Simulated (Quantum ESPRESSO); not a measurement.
## KBr: deformation potentials from strained cells

Wanted: volume and shear deformation potentials of KBr, with elastic constants from the same runs. The cell was relaxed beforehand at this level; its volume lies 15.2 % under that of the starting entry.

Calculated with Quantum ESPRESSO 7.5; DFT LDA, scalar-relativistic, plane waves, PseudoDojo norm-conserving pseudopotentials.

This is a report of a sequence of runs, with most program output left out.

### 1. The structure

The structure is cubic, space group Pm-3m (No. 221). Conventional cell: a = 3.827 Å, b = 3.827 Å, c = 3.827 Å, α = 90.00°, β = 90.00°, γ = 90.00°. Nearest to K lie 8 Br at 3.31 Å. Nearest to Br lie 8 K at 3.31 Å. Farther neighbours and most contacts between anions are not listed.

Coordinates:

```cif
data_structure
_symmetry_space_group_name_H-M 'P 1'
_symmetry_Int_Tables_number 1
_cell_length_a 3.8273
_cell_length_b 3.8273
_cell_length_c 3.8273
_cell_angle_alpha 90.000
_cell_angle_beta 90.000
_cell_angle_gamma 90.000
_cell_volume 56.06
loop_
_atom_site_label
_atom_site_type_symbol
_atom_site_fract_x
_atom_site_fract_y
_atom_site_fract_z
_atom_site_occupancy
K1 K 0.00000 0.00000 0.00000 1
Br2 Br 0.50000 0.50000 0.50000 1
```

### 2. Ground state

The self-consistent density of the unstrained cell, on which its band runs build.

Contents of scf.in:

```
&CONTROL
  calculation = 'scf'
  prefix      = 'x'
  outdir      = './tmp'
  pseudo_dir  = './pseudo'
  tprnfor     = .true.
  tstress     = .true.
/
&SYSTEM
  ibrav       = 0
  nat         = 2
  ntyp        = 2
  ecutwfc     = 72.0
  occupations = 'fixed'
  nbnd        = 10
/
&ELECTRONS
  conv_thr         = 1.0d-12
  mixing_beta      = 0.7
  electron_maxstep = 100
/
ATOMIC_SPECIES
 K      39.0983  K.upf
 Br     79.9040  Br.upf
CELL_PARAMETERS angstrom
     3.827325953    0.000000000    0.000000000
     0.000000000    3.827325953    0.000000000
     0.000000000    0.000000000    3.827325953
ATOMIC_POSITIONS crystal
 K      0.000000000   0.000000000   0.000000000
 Br     0.500000000   0.500000000   0.500000000
K_POINTS automatic
 6 6 6 0 0 0
```

Started as:

```console
OMP_NUM_THREADS=1 mpirun -n 4 pw.x -nk 4 -in scf.in > scf.out
```

It took 4.3 s on 4 MPI ranks of Arm Neoverse V1, shared host; peak memory 0.08 GiB.

This step gave:

| Item | Value |
| --- | --- |
| free energy | -1247.1291 eV |
| energy per atom | -623.5645 eV |
| volume per atom | 28.03 Å³ |
| pressure | -0.006000 GPa |
| gap on the ground-state mesh | 4.034 eV |

At this level the gap is 4.03 eV on the k-mesh of the self-consistent run, which can miss the band edges.

### 3. Effective masses

The curvature is taken from levels at small steps around each extremum, in 13 directions and at two step lengths.

Contents of bands.in:

```
&CONTROL
  verbosity = 'high'
  calculation = 'bands'
  prefix      = 'x'
  outdir      = './tmp'
  pseudo_dir  = './pseudo'
/
&SYSTEM
  nbnd = 16
  ibrav       = 0
  nat         = 2
  ntyp        = 2
  ecutwfc     = 72.0
  occupations = 'fixed'
/
&ELECTRONS
  diago_full_acc = .true.
  diago_thr_init = 1.0d-9
  conv_thr         = 1.0d-12
  mixing_beta      = 0.7
  electron_maxstep = 100
/
ATOMIC_SPECIES
 K      39.0983  K.upf
 Br     79.9040  Br.upf
CELL_PARAMETERS angstrom
     3.827325953    0.000000000    0.000000000
     0.000000000    3.827325953    0.000000000
     0.000000000    0.000000000    3.827325953
ATOMIC_POSITIONS crystal
 K      0.000000000   0.000000000   0.000000000
 Br     0.500000000   0.500000000   0.500000000
K_POINTS crystal
 212
   0.000000000  0.000000000  0.000000000 1
   0.004873103  0.000000000  0.000000000 1
   0.000000000  0.004873103  0.000000000 1
   0.000000000  0.000000000  0.004873103 1
   0.003445804  0.003445804  0.000000000 1
   0.003445804 -0.003445804  0.000000000 1
   0.003445804  0.000000000  0.003445804 1
   0.003445804  0.000000000 -0.003445804 1
      [... 204 more points cut here ...]
```

Started as:

```console
OMP_NUM_THREADS=1 mpirun -n 4 pw.x -nk 4 -in bands.in > bands.out
```

Wall time 34 s (4 MPI ranks); peak memory 0.08 GiB.

This step gave:

- gap: 4.034 eV
- least direct gap at the extrema: 4.356 eV

Principal masses from central differences at 0.008 and 0.03 1/Å; none where several bands meet, where no mass tensor could be fitted or where the gap at the point is too small for a parabola; 0.04 and 0.08 1/Å away from Γ, extrapolated to zero step, since the plane-wave count jumps with k. Band extrema:

```
      band  point  k1    k2    k3  valleys in the zone  degeneracy  E - E_VBM (eV)  direct gap there (eV)  m1 (m_e)  m2 (m_e)  m3 (m_e)  DOS mass of one valley (m_e)  conductivity mass (m_e)  non-parabolicity (1/eV)
conduction      Γ   0     0     0                    1           1           4.034                  4.356     0.301     0.301     0.301                         0.301                    0.301                        -
conduction      M   0  -0.5  -0.5                    3           1           4.893                  4.893     0.486     0.486     0.566                         0.512                     0.51                        -
   valence      M   0  -0.5  -0.5                    3           1               0                  4.893     0.377      2.73      2.73                          1.41                    0.885                        -
   valence      Γ   0     0     0                    1           3         -0.3226                  4.356         -         -         -                             -                        -                        -
```

The refined gap is 4.034 eV, within a few meV of the value on the ground-state mesh.

### 4. Ground state of the strained cell: uniform, +1 %

Uniform scaling of the cell gives the volume potentials and the stiffness against it.

The cell differs from the one that the last finished run ended in (a 3.827 → 3.866 Å, b 3.827 → 3.866 Å, c 3.827 → 3.866 Å).

Edit scf.in of step 2 so:

```diff
@@ -17,3 +17,3 @@
 &ELECTRONS
-  conv_thr         = 1.0d-12
+  conv_thr         = 1.0d-10
   mixing_beta      = 0.7
@@ -25,5 +25,5 @@
 CELL_PARAMETERS angstrom
-     3.827325953    0.000000000    0.000000000
-     0.000000000    3.827325953    0.000000000
-     0.000000000    0.000000000    3.827325953
+     3.865599213    0.000000000    0.000000000
+     0.000000000    3.865599213    0.000000000
+     0.000000000    0.000000000    3.865599213
 ATOMIC_POSITIONS crystal
@@ -32,2 +32,2 @@
 K_POINTS automatic
- 6 6 6 0 0 0
+ 4 4 4 0 0 0
```

Started as:

```console
OMP_NUM_THREADS=1 mpirun -n 4 pw.x -nk 4 -in scf.in > scf.out
```

The job ended after 2.8 s (4 MPI ranks; peak memory 0.29 GiB).

A gap read on the k-mesh alone can miss the band edges.

### 5. Strained cell: uniform, +1 %

The levels at the band extrema in this cell.

Contents of bands.in:

```
&CONTROL
  verbosity = 'high'
  calculation = 'bands'
  prefix      = 'x'
  outdir      = './tmp'
  pseudo_dir  = './pseudo'
/
&SYSTEM
  nbnd = 14
  ibrav       = 0
  nat         = 2
  ntyp        = 2
  ecutwfc     = 72.0
  occupations = 'fixed'
/
&ELECTRONS
  diago_full_acc = .true.
  diago_thr_init = 1.0d-9
  conv_thr         = 1.0d-10
  mixing_beta      = 0.7
  electron_maxstep = 100
/
ATOMIC_SPECIES
 K      39.0983  K.upf
 Br     79.9040  Br.upf
CELL_PARAMETERS angstrom
     3.865599213    0.000000000    0.000000000
     0.000000000    3.865599213    0.000000000
     0.000000000    0.000000000    3.865599213
ATOMIC_POSITIONS crystal
 K      0.000000000   0.000000000   0.000000000
 Br     0.500000000   0.500000000   0.500000000
K_POINTS crystal
 4
   0.000000000  0.000000000  0.000000000 1
   0.000000000  0.500000000  0.500000000 1
   0.500000000  0.000000000  0.500000000 1
   0.500000000  0.500000000  0.000000000 1
```

Started as:

```console
OMP_NUM_THREADS=1 mpirun -n 4 pw.x -nk 4 -in bands.in > bands.out
```

The job ended after 1.4 s (4 MPI ranks; peak memory 0.29 GiB; 5.1 s of CPU time).

From the highest filled level of the list; bands 1 to 8 are filled. Levels at the listed points:

```
 k1   k2   k3  band 6 (eV)  band 7 (eV)  band 8 (eV)  band 9 (eV)  band 10 (eV)  band 11 (eV)
  0    0    0      -0.3133      -0.3133      -0.3133        3.912         5.376         5.376
  0  0.5  0.5       -1.695       -1.695            0        4.896         6.335         7.891
0.5    0  0.5       -1.695       -1.695            0        4.896         6.335         7.891
0.5  0.5    0       -1.695       -1.695            0        4.896         6.335         7.891
```

### 6. Ground state of the strained cell: uniform, -1 %

The same strain reversed: the difference of the two runs gives the linear term.

The cell differs from the one that the last finished run ended in (a 3.866 → 3.789 Å, b 3.866 → 3.789 Å, c 3.866 → 3.789 Å).

Edit scf.in of step 4 so:

```diff
@@ -25,5 +25,5 @@
 CELL_PARAMETERS angstrom
-     3.865599213    0.000000000    0.000000000
-     0.000000000    3.865599213    0.000000000
-     0.000000000    0.000000000    3.865599213
+     3.789052693    0.000000000    0.000000000
+     0.000000000    3.789052693    0.000000000
+     0.000000000    0.000000000    3.789052693
 ATOMIC_POSITIONS crystal
```

Started as:

```console
OMP_NUM_THREADS=1 mpirun -n 4 pw.x -nk 4 -in scf.in > scf.out
```

Elapsed: 2.7 s, on 4 MPI ranks; peak memory 0.29 GiB; 11 s of CPU time.

The run ends at a pressure of 0.86 GPa.

### 7. Strained cell: uniform, -1 %

Edit bands.in of step 5 so:

```diff
@@ -26,5 +26,5 @@
 CELL_PARAMETERS angstrom
-     3.865599213    0.000000000    0.000000000
-     0.000000000    3.865599213    0.000000000
-     0.000000000    0.000000000    3.865599213
+     3.789052693    0.000000000    0.000000000
+     0.000000000    3.789052693    0.000000000
+     0.000000000    0.000000000    3.789052693
 ATOMIC_POSITIONS crystal
```

Started as:

```console
OMP_NUM_THREADS=1 mpirun -n 4 pw.x -nk 4 -in bands.in > bands.out
```

Elapsed: 1.2 s, on 4 MPI ranks; peak memory 0.29 GiB.

From the highest filled level of the list; bands 1 to 8 are filled. Levels at the listed points:

```
 k1   k2   k3  band 6 (eV)  band 7 (eV)  band 8 (eV)  band 9 (eV)  band 10 (eV)  band 11 (eV)
  0    0    0      -0.3327      -0.3327      -0.3327        4.151          5.25          5.25
  0  0.5  0.5       -1.824       -1.824            0         4.87         6.371         7.886
0.5    0  0.5       -1.824       -1.824            0         4.87         6.371         7.886
0.5  0.5    0       -1.824       -1.824            0         4.87         6.371         7.886
```

### 8. Ground state of the strained cell: along z, +1 %

A stretch along z lowers the symmetry: it can split degenerate edges and shift valleys on the z axis against those on x and y.

The cell differs from the one that the last finished run ended in (a 3.789 → 3.827 Å, b 3.789 → 3.827 Å, c 3.789 → 3.866 Å).

Edit scf.in of step 6 so:

```diff
@@ -25,5 +25,5 @@
 CELL_PARAMETERS angstrom
-     3.789052693    0.000000000    0.000000000
-     0.000000000    3.789052693    0.000000000
-     0.000000000    0.000000000    3.789052693
+     3.827325953    0.000000000    0.000000000
+     0.000000000    3.827325953    0.000000000
+     0.000000000    0.000000000    3.865599213
 ATOMIC_POSITIONS crystal
```

Started as:

```console
OMP_NUM_THREADS=1 mpirun -n 4 pw.x -nk 4 -in scf.in > scf.out
```

The job ended after 3.9 s (4 MPI ranks; peak memory 0.29 GiB).

The run ends at a pressure of -0.17 GPa.

### 9. Strained cell: along z, +1 %

Edit bands.in of step 7 so:

```diff
@@ -26,5 +26,5 @@
 CELL_PARAMETERS angstrom
-     3.789052693    0.000000000    0.000000000
-     0.000000000    3.789052693    0.000000000
-     0.000000000    0.000000000    3.789052693
+     3.827325953    0.000000000    0.000000000
+     0.000000000    3.827325953    0.000000000
+     0.000000000    0.000000000    3.865599213
 ATOMIC_POSITIONS crystal
```

Started as:

```console
OMP_NUM_THREADS=1 mpirun -n 4 pw.x -nk 4 -in bands.in > bands.out
```

Run time: 1.3 s. Hardware: 4 MPI ranks; peak memory 0.29 GiB.

From the highest filled level of the list; bands 1 to 8 are filled. Levels at the listed points:

```
 k1   k2   k3  band 6 (eV)  band 7 (eV)  band 8 (eV)  band 9 (eV)  band 10 (eV)  band 11 (eV)
  0    0    0      -0.3857      -0.3152      -0.3152        3.967         5.295         5.341
  0  0.5  0.5       -1.774        -1.74            0        4.862         6.357         7.891
0.5    0  0.5       -1.774        -1.74            0        4.862         6.357         7.891
0.5  0.5    0       -1.756       -1.756      -0.0559        4.884         6.272         7.806
```

### 10. Ground state of the strained cell: along z, -1 %

The opposite sign, so that central differences cancel the even orders.

The cell differs from the one that the last finished run ended in (c 3.866 → 3.789 Å).

Edit scf.in of step 8 so:

```diff
@@ -27,3 +27,3 @@
      0.000000000    3.827325953    0.000000000
-     0.000000000    0.000000000    3.865599213
+     0.000000000    0.000000000    3.789052693
 ATOMIC_POSITIONS crystal
```

Started as:

```console
OMP_NUM_THREADS=1 mpirun -n 4 pw.x -nk 4 -in scf.in > scf.out
```

It took 3.9 s on 4 MPI ranks; peak memory 0.29 GiB; 15 s of CPU time.

The run ends at a pressure of 0.32 GPa.

### 11. Strained cell: along z, -1 %

Edit bands.in of step 9 so:

```diff
@@ -28,3 +28,3 @@
      0.000000000    3.827325953    0.000000000
-     0.000000000    0.000000000    3.865599213
+     0.000000000    0.000000000    3.789052693
 ATOMIC_POSITIONS crystal
```

Started as:

```console
OMP_NUM_THREADS=1 mpirun -n 4 pw.x -nk 4 -in bands.in > bands.out
```

Run time: 1.4 s. Hardware: 4 MPI ranks; peak memory 0.29 GiB.

From the highest filled level of the list; bands 1 to 8 are filled. Levels at the listed points:

```
 k1   k2   k3  band 6 (eV)  band 7 (eV)  band 8 (eV)  band 9 (eV)  band 10 (eV)  band 11 (eV)
  0    0    0      -0.3902      -0.3902      -0.3164        4.026          5.23         5.281
  0  0.5  0.5       -1.839       -1.801      -0.0585        4.847         6.291         7.801
0.5    0  0.5       -1.839       -1.801      -0.0585        4.847         6.291         7.801
0.5  0.5    0        -1.82        -1.82            0        4.827         6.379         7.918
```

### 12. Ground state of the strained cell: shear along [111], +1 %

A shear along [111] gives the trigonal potential and C44.

The cell differs from the one that the last finished run ended in (c 3.789 → 3.828 Å, α 90.0 → 88.8°, β 90.0 → 88.8°, γ 90.0 → 88.8°).

Edit scf.in of step 10 so:

```diff
@@ -25,5 +25,5 @@
 CELL_PARAMETERS angstrom
-     3.827325953    0.000000000    0.000000000
-     0.000000000    3.827325953    0.000000000
-     0.000000000    0.000000000    3.789052693
+     3.827325953    0.038273260    0.038273260
+     0.038273260    3.827325953    0.038273260
+     0.038273260    0.038273260    3.827325953
 ATOMIC_POSITIONS crystal
```

Started as:

```console
OMP_NUM_THREADS=1 mpirun -n 4 pw.x -nk 4 -in scf.in > scf.out
```

Elapsed: 3.3 s, on 4 MPI ranks; peak memory 0.29 GiB.

The run ends at a pressure of 0.11 GPa.

### 13. Strained cell: shear along [111], +1 %

Edit bands.in of step 11 so:

```diff
@@ -26,5 +26,5 @@
 CELL_PARAMETERS angstrom
-     3.827325953    0.000000000    0.000000000
-     0.000000000    3.827325953    0.000000000
-     0.000000000    0.000000000    3.789052693
+     3.827325953    0.038273260    0.038273260
+     0.038273260    3.827325953    0.038273260
+     0.038273260    0.038273260    3.827325953
 ATOMIC_POSITIONS crystal
```

Started as:

```console
OMP_NUM_THREADS=1 mpirun -n 4 pw.x -nk 4 -in bands.in > bands.out
```

The job ended after 1.4 s (4 MPI ranks; peak memory 0.29 GiB).

From the highest filled level of the list; bands 1 to 8 are filled. Levels at the listed points:

```
 k1   k2   k3  band 6 (eV)  band 7 (eV)  band 8 (eV)  band 9 (eV)  band 10 (eV)  band 11 (eV)
  0    0    0      -0.3343      -0.3343      -0.2948         4.03         5.321         5.321
  0  0.5  0.5       -1.783       -1.728            0        4.888         6.353         7.896
0.5    0  0.5       -1.783       -1.728            0        4.888         6.353         7.896
0.5  0.5    0       -1.783       -1.728            0        4.888         6.353         7.896
```

[end of part 1 of 2]

[Launcher and loader lines and one remark on files are left out of these logs.]

[Logs are printed without paths, hosts, clocks, repeated set-up lines and the standing remarks that a program may print on its own settings, such as how far it seeks lower states.]

[Hosts, paths, dates, database ids (printed as entryN), source tags and the programs' standing remarks are cut or masked in the printed files.]
